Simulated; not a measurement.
# CuRh2O4: parallel and opposed starts, part 2 of 2

Does CuRh2O4 prefer parallel or opposed moments?

Plane-wave spin-polarised DFT; first run at PBE with U = 6 eV on Cu d and U = 2 eV on Rh d; each input names its own settings.

So far, largest site moment (μB): 0.436 in steps 2, 5, 6, 7 and 8.

In doubt: couplings from runs with rigid moments are approximate, which bears on exchange couplings and what follows from them.

## Step 9: Order 8, typed as antiferro +−+−+−

The same order again, its shells started from the orbital state of the lowest run.

input.yaml

```yaml
crystal:
  lattice:
    - [-3.0878, 3.0878, 3.9503]
    - [3.0878, -3.0878, 3.9503]
    - [3.0878, 3.0878, -3.9503]
  atoms:
    - { symbol: Cu, position: [0.0, 0.0, 0.0], spin: 1.0 }
    - { symbol: Cu, position: [0.75, 0.25, 0.5], spin: -1.0 }
    - { symbol: Rh, position: [0.875, 0.625, 0.25], spin: 1.0 }
    - { symbol: Rh, position: [0.375, 0.625, 0.25], spin: -1.0 }
    - { symbol: Rh, position: [0.375, 0.625, 0.75], spin: 1.0 }
    - { symbol: Rh, position: [0.375, 0.125, 0.75], spin: -1.0 }
    - { symbol: O, position: [0.5856, 0.3663, 0.2193] }
    - { symbol: O, position: [0.1163, 0.397, 0.2807] }
    - { symbol: O, position: [0.147, 0.3663, 0.7807] }
    - { symbol: O, position: [0.1163, 0.8356, 0.7193] }
    - { symbol: O, position: [0.1644, 0.8837, 0.2807] }
    - { symbol: O, position: [0.6337, 0.4144, 0.7807] }
    - { symbol: O, position: [0.603, 0.8837, 0.7193] }
    - { symbol: O, position: [0.6337, 0.853, 0.2193] }
magnetization:
  spin_polarized: true
kpoints:
  mp_grid: { grid: [6, 6, 6] }
hamiltonian:
  xc: pbe
  hubbard:
    occupation_matrices:
      a0_more:
        matrix:
          - [0.9946, 0.0, 0.0, 0.0, 0.0]
          - [0.0, 0.9904, 0.0, 0.0, 0.0]
          - [0.0, 0.0, 0.9904, 0.0, 0.0]
          - [0.0, 0.0, 0.0, 0.9898, 0.0]
          - [0.0, 0.0, 0.0, 0.0, 0.9943]
      a0_less:
        matrix:
          - [0.9938, 0.0, 0.0, 0.0, 0.0]
          - [0.0, 0.9884, 0.0, 0.0, 0.0]
          - [0.0, 0.0, 0.9884, 0.0, 0.0]
          - [0.0, 0.0, 0.0, 0.5719, 0.0]
          - [0.0, 0.0, 0.0, 0.0, 0.994]
      a1_more:
        matrix:
          - [0.9946, 0.0, 0.0, 0.0, 0.0]
          - [0.0, 0.9904, 0.0, 0.0, 0.0]
          - [0.0, 0.0, 0.9904, 0.0, 0.0]
          - [0.0, 0.0, 0.0, 0.9898, 0.0]
          - [0.0, 0.0, 0.0, 0.0, 0.9943]
      a1_less:
        matrix:
          - [0.9938, 0.0, 0.0, 0.0, 0.0]
          - [0.0, 0.9884, 0.0, 0.0, 0.0]
          - [0.0, 0.0, 0.9884, 0.0, 0.0]
          - [0.0, 0.0, 0.0, 0.5719, 0.0]
          - [0.0, 0.0, 0.0, 0.0, 0.994]
      a2_more:
        matrix:
          - [0.4361, 0.0, 0.0674, -0.0185, 0.0]
          - [0.0, 0.9875, 0.0, 0.0, -0.0472]
          - [0.0674, 0.0, 0.9776, 0.0065, 0.0]
          - [-0.0185, 0.0, 0.0065, 0.9869, 0.0]
          - [0.0, -0.0472, 0.0, 0.0, 0.4238]
      a2_less:
        matrix:
          - [0.4345, 0.0, 0.046, -0.0167, 0.0]
          - [0.0, 0.9556, 0.0, 0.0, -0.0598]
          - [0.046, 0.0, 0.9403, 0.0048, 0.0]
          - [-0.0167, 0.0, 0.0048, 0.9734, 0.0]
          - [0.0, -0.0598, 0.0, 0.0, 0.4268]
      a3_more:
        matrix:
          - [0.4361, -0.0674, 0.0, 0.0185, 0.0]
          - [-0.0674, 0.9776, 0.0, 0.0065, 0.0]
          - [0.0, 0.0, 0.9875, 0.0, 0.0472]
          - [0.0185, 0.0065, 0.0, 0.9869, 0.0]
          - [0.0, 0.0, 0.0472, 0.0, 0.4238]
      a3_less:
        matrix:
          - [0.4345, -0.046, 0.0, 0.0167, 0.0]
          - [-0.046, 0.9403, 0.0, 0.0048, 0.0]
          - [0.0, 0.0, 0.9556, 0.0, 0.0598]
          - [0.0167, 0.0048, 0.0, 0.9734, 0.0]
          - [0.0, 0.0, 0.0598, 0.0, 0.4268]
      a4_more:
        matrix:
          - [0.4361, 0.0, -0.0674, -0.0185, 0.0]
          - [0.0, 0.9875, 0.0, 0.0, 0.0472]
          - [-0.0674, 0.0, 0.9776, -0.0065, 0.0]
          - [-0.0185, 0.0, -0.0065, 0.9869, 0.0]
          - [0.0, 0.0472, 0.0, 0.0, 0.4238]
      a4_less:
        matrix:
          - [0.4345, 0.0, -0.046, -0.0167, 0.0]
          - [0.0, 0.9556, 0.0, 0.0, 0.0598]
          - [-0.046, 0.0, 0.9403, -0.0048, 0.0]
          - [-0.0167, 0.0, -0.0048, 0.9734, 0.0]
          - [0.0, 0.0598, 0.0, 0.0, 0.4268]
      a5_more:
        matrix:
          - [0.4361, 0.0674, 0.0, 0.0185, 0.0]
          - [0.0674, 0.9776, 0.0, -0.0065, 0.0]
          - [0.0, 0.0, 0.9875, 0.0, -0.0472]
          - [0.0185, -0.0065, 0.0, 0.9869, 0.0]
          - [0.0, 0.0, -0.0472, 0.0, 0.4238]
      a5_less:
        matrix:
          - [0.4345, 0.046, 0.0, 0.0167, 0.0]
          - [0.046, 0.9403, 0.0, -0.0048, 0.0]
          - [0.0, 0.0, 0.9556, 0.0, -0.0598]
          - [0.0167, -0.0048, 0.0, 0.9734, 0.0]
          - [0.0, 0.0, -0.0598, 0.0, 0.4268]
    sites:
      - { site: 0, l: d, u_eff: 6.0, starting_ns: [{ spin: up, occupation_matrix: a0_more }, { spin: down, occupation_matrix: a0_less }] }
      - { site: 1, l: d, u_eff: 6.0, starting_ns: [{ spin: up, occupation_matrix: a1_less }, { spin: down, occupation_matrix: a1_more }] }
      - { site: 2, l: d, u_eff: 2.0, starting_ns: [{ spin: up, occupation_matrix: a2_more }, { spin: down, occupation_matrix: a2_less }] }
      - { site: 3, l: d, u_eff: 2.0, starting_ns: [{ spin: up, occupation_matrix: a3_less }, { spin: down, occupation_matrix: a3_more }] }
      - { site: 4, l: d, u_eff: 2.0, starting_ns: [{ spin: up, occupation_matrix: a4_more }, { spin: down, occupation_matrix: a4_less }] }
      - { site: 5, l: d, u_eff: 2.0, starting_ns: [{ spin: up, occupation_matrix: a5_less }, { spin: down, occupation_matrix: a5_more }] }
scf:
  occupations: { method: fermi_dirac, width: 0.1 }
  lower_state_search: "off"
checkpoint:
  write: ground.run
  compress: false
  write_wavefunctions: false
  write_every: 100000
```

On the command line:

```sh
$ dft run input.yaml --threads 4 --pin off --max-ram 15360MiB --backend cpu --events-out ev --progress --plain --runs-dir out
```

Wall time 97 s (4 threads of Arm Neoverse V1, shared host); peak memory 1.4 GiB; 6.4 min of CPU time.

The run ends antiferromagnetic, with moments up to 0.453 μB; some typed moments fell under 0.15 μB, 2.08 meV an atom above the first run in free energy.

It ends on the same state as the earlier run of this order.

## Step 10: Order 9, typed as antiferro +−++−−

The same order again, its shells started from the orbital state of the lowest run.

input.yaml: that of step 9 with these lines changed.

```diff
@@ -9,4 +9,4 @@
     - { symbol: Rh, position: [0.875, 0.625, 0.25], spin: 1.0 }
-    - { symbol: Rh, position: [0.375, 0.625, 0.25], spin: -1.0 }
-    - { symbol: Rh, position: [0.375, 0.625, 0.75], spin: 1.0 }
+    - { symbol: Rh, position: [0.375, 0.625, 0.25], spin: 1.0 }
+    - { symbol: Rh, position: [0.375, 0.625, 0.75], spin: -1.0 }
     - { symbol: Rh, position: [0.375, 0.125, 0.75], spin: -1.0 }
@@ -116,4 +116,4 @@
       - { site: 2, l: d, u_eff: 2.0, starting_ns: [{ spin: up, occupation_matrix: a2_more }, { spin: down, occupation_matrix: a2_less }] }
-      - { site: 3, l: d, u_eff: 2.0, starting_ns: [{ spin: up, occupation_matrix: a3_less }, { spin: down, occupation_matrix: a3_more }] }
-      - { site: 4, l: d, u_eff: 2.0, starting_ns: [{ spin: up, occupation_matrix: a4_more }, { spin: down, occupation_matrix: a4_less }] }
+      - { site: 3, l: d, u_eff: 2.0, starting_ns: [{ spin: up, occupation_matrix: a3_more }, { spin: down, occupation_matrix: a3_less }] }
+      - { site: 4, l: d, u_eff: 2.0, starting_ns: [{ spin: up, occupation_matrix: a4_less }, { spin: down, occupation_matrix: a4_more }] }
       - { site: 5, l: d, u_eff: 2.0, starting_ns: [{ spin: up, occupation_matrix: a5_less }, { spin: down, occupation_matrix: a5_more }] }
```

It took 2 min on 4 threads; peak memory 1.8 GiB; 8.1 min of CPU time.

The run ends antiferromagnetic, with moments up to 0.453 μB; some typed moments fell under 0.15 μB, 2.08 meV an atom above the first run in free energy.

It ends on the same state as the earlier run of this order.

## Step 11: Ranking

Lowest of the starts tried; no proof of the ground state; magnetic atoms are those with over 0.1 μB in the lowest state with moments; «order kept» is no where a typed moment turned over or fell under 0.15 μB. Ranking, by row:

```
     typed order        final state  order kept  energy over the lowest (meV an atom)  energy (meV a magnetic atom)  largest moment (μB)  net moment (μB a cell)  atoms
    ferri +++-+-      ferromagnetic          no                                     0                             0                0.436                   1.811     14
    ferri +++---      ferromagnetic          no                                     0                             0                0.436                   1.811     14
    ferro ++++++      ferromagnetic          no                                     0                             0                0.436                   1.811     14
antiferro +-+-+-  antiferromagnetic          no                                 2.081                         14.57                0.453                       0     14
antiferro +-++--  antiferromagnetic          no                                 2.081                         14.57                0.453                       0     14
```

## Step 12: Results

| Quantity | Value |
| --- | --- |
| lowest state found | ferromagnetic (typed ferri +++−+−) |
| largest site moment in that state | 0.436 μB |
| net moment a cell in that state | 1.81 μB |
| next state | antiferromagnetic, 14.6 meV a magnetic atom higher |

What this shows: Of the runs that finished, the ferromagnetic state from the start «ferri +++−+−» lies lowest, with moments up to 0.436 μB, 15 meV a magnetic atom below the next, an antiferromagnetic state. A coupling run on the lowest state with moments reads a negative rotation (-4.9 meV a cell at q = (0.00, -0.50, -0.50) of its cell, a point of a coarse mesh), so another order, collinear or not, may lie lower; for orders in the ranking the self-consistent energies outweigh this reading. These are free energies at a smearing of 0.1 eV; extrapolated to zero width the step to the next state is 17.2 meV a magnetic atom.

To bear in mind: Only 2 distinct end states were reached, which is no proof of the ground state: further patterns and wavevectors are not in the ranking. Computed site moments are spin alone, inside a sphere; measured ones hold the orbital part as well. The cell is a database entry; whether it is the phase that this substance takes at low temperature was not checked, so the results belong to this structure alone. The program's own search for lower states was off in the run that this rests on.

Comparison with the measured values:

| quantity | measured | PBE with U = 6 eV on Cu d and U = 2 eV on Rh d |
| --- | --- | --- |
| moment (Cu) (μB) | 0.56 | 0.44 (-22.2 %) |

Measured values from arxiv:1706.05881 (2017).

**Verdict.** The moment is off by -22.2 %. No cell relaxation is part of this session.

[Logs and program files are shortened in this print: banners, set-up blocks, solver, clock and traceback lines can be left out without a mark of their own.]

[Logs are printed without paths, hosts, clocks, repeated set-up lines and the standing remarks that a program may print on its own settings, such as how far it seeks lower states.]

[Hosts, paths, dates, database ids (printed as entryN), source tags and the programs' standing remarks are cut or masked in the printed files.]

[Where a cell is said to come from a database of computed structures, the database is the Materials Project.]
